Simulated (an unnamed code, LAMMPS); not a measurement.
**What do other settings change for ionic liquid ethylammonium Br- at 410 K (144 atoms)?**

Density of this cell: 1.59 g/cm³. The cell holds 144 atoms: 24 C, 12 N, 96 H and 12 Br. Its edges and angles: a = 11.655 Å, b = 11.655 Å, c = 11.655 Å, α = 90.0°, β = 90.0°, γ = 90.0°. 12 ethylammonium, 12 Br- placed at random, at 1.59 g/cm³; overlaps pushed apart, then 10 ps at 700 K with Joung-Cheatham ions (J. Phys. Chem. B 112, 9020 (2008)); MMFF94 bonds, angles, torsions, charges and radii (Halgren, J. Comput. Chem. 17, 490 (1996)) in harmonic and 12-6 forms; charges of ions scaled by 0.8. Snapshot after 30 ps at 410 K and fixed volume.

Geometry: as in the input.

Reference run: Kohn-Sham DFT, PBE+D3(BJ), PAW (set soft_2), plane waves (unnamed code), cutoff 420 eV, Γ point, fixed occupations.

* r.m.s. force component: 1.084 eV/Å
* pressure: 2.092 GPa
* gap (highest filled to lowest empty level): 3.614 eV
* SCF cycles: 9
* time: 19 s on 4 threads of Arm Neoverse V1, shared host

Q: Estimate how much each variant changes the results, and its time and memory.
- support functions low
- JTH PAW set (1320 eV)
- cutoff 600 eV
- k-mesh 2×2×2
- dispersion D4
- support functions high
- functional r2SCAN+D3(BJ) (500 eV)
- functional HSE06+D3(BJ)
- accuracy = "high", hamiltonian.xc = "lda" and scf.initial_density.chi_scale = 0.1

Differences are against the plane-wave reference (Kohn-Sham DFT, PBE+D3(BJ), PAW (set soft_2), plane waves), whose r.m.s. force component is 1.08 eV/Å. Energies are set beside the reference only for runs with its functional, potentials and electron count. The program adds a Pulay correction for the finite basis to its stress, so pressure follows the cutoff otherwise than in a code without one. Times are for 4 threads of Arm Neoverse V1, shared host. The reference's time includes ELF and grids, which some other runs skip.

| run | Δ force, r.m.s. (meV/Å) | share of r.m.s. force (%) | Δ energy (meV/atom) | Δ pressure (GPa) | Δ gap (eV) | cycles | time | host memory (GiB) |
| --- | --- | --- | --- | --- | --- | --- | --- | --- |
| reference | - | - | - | - | - | 9 | 19 s | 1.7 |
| support functions low | 6.98 | 0.644 | -3.33 | -0.0303 | -5.0e-4 | 11 | 78 s | 2.1 |
| JTH PAW set (1320 eV) | 8.90 | 0.821 | - | -0.0253 | 0.0013 | 11 | 2.8 min | 13 |
| cutoff 600 eV | 5.56 | 0.512 | -2.74 | -0.0307 | -2.0e-4 | 9 | 29 s | 2.7 |
| k-mesh 2×2×2 | 3.12 | 0.287 | 0.0524 | -8.0e-4 | -0.0052 | 9 | 2.7 min | 9.5 |
| dispersion D4 | 6.30 | 0.581 | - | 0.126 | 0 | 9 | 21 s | 1.7 |
| support functions high | 6.56 | 0.605 | -3.37 | -0.039 | -4.0e-4 | 17 | 3.8 min | 4.5 |
| functional r2SCAN+D3(BJ) (500 eV) | 154 | 14.2 | - | -1.23 | 0.488 | 9 | 56 s | 4.1 |
| functional HSE06+D3(BJ) | 164 | 15.2 | - | -1.50 | 1.17 | 14 | 4 min | 4.0 |
| accuracy = "high", hamiltonian.xc = "lda" and scf.initial_density.chi_scale = 0.1 | 242 | 22.4 | - | -1.79 | -0.232 | 12 | 22 s | 1.7 |

Among the changes of functional, dispersion, potentials or spin set against this reference that can be judged, functional HSE06+D3(BJ) moves the forces most, by 164 meV/Å r.m.s. (15 %). Left aside here: accuracy = "high", hamiltonian.xc = "lda" and scf.initial_density.chi_scale = 0.1 (242 meV/Å). Among numerical settings the force difference runs from 3.1 meV/Å (k-mesh 2×2×2) to 7.0 meV/Å (support functions low). At 144 atoms the fastest of the runs at a preset level, support functions low, takes roughly 4.0 times the time of plane waves (whose run also made extra analyses, so the like-for-like ratio is larger), in 11 SCF cycles against 9. Differences between support functions and plane waves include what basis error the plane-wave run still has. The gap changes by +1.17 eV with HSE06 (besides, the parameters of the dispersion term change with the functional). 

[Hosts, paths, dates, database ids (printed as entryN), source tags and the programs' standing remarks are cut or masked in the printed files.]

[The MMFF94 radii named for the starting cell were scaled by 0.96; in molecules described by MMFF94, hydrogen bound to N, O or S took a small fixed 12-6 site in their place.]
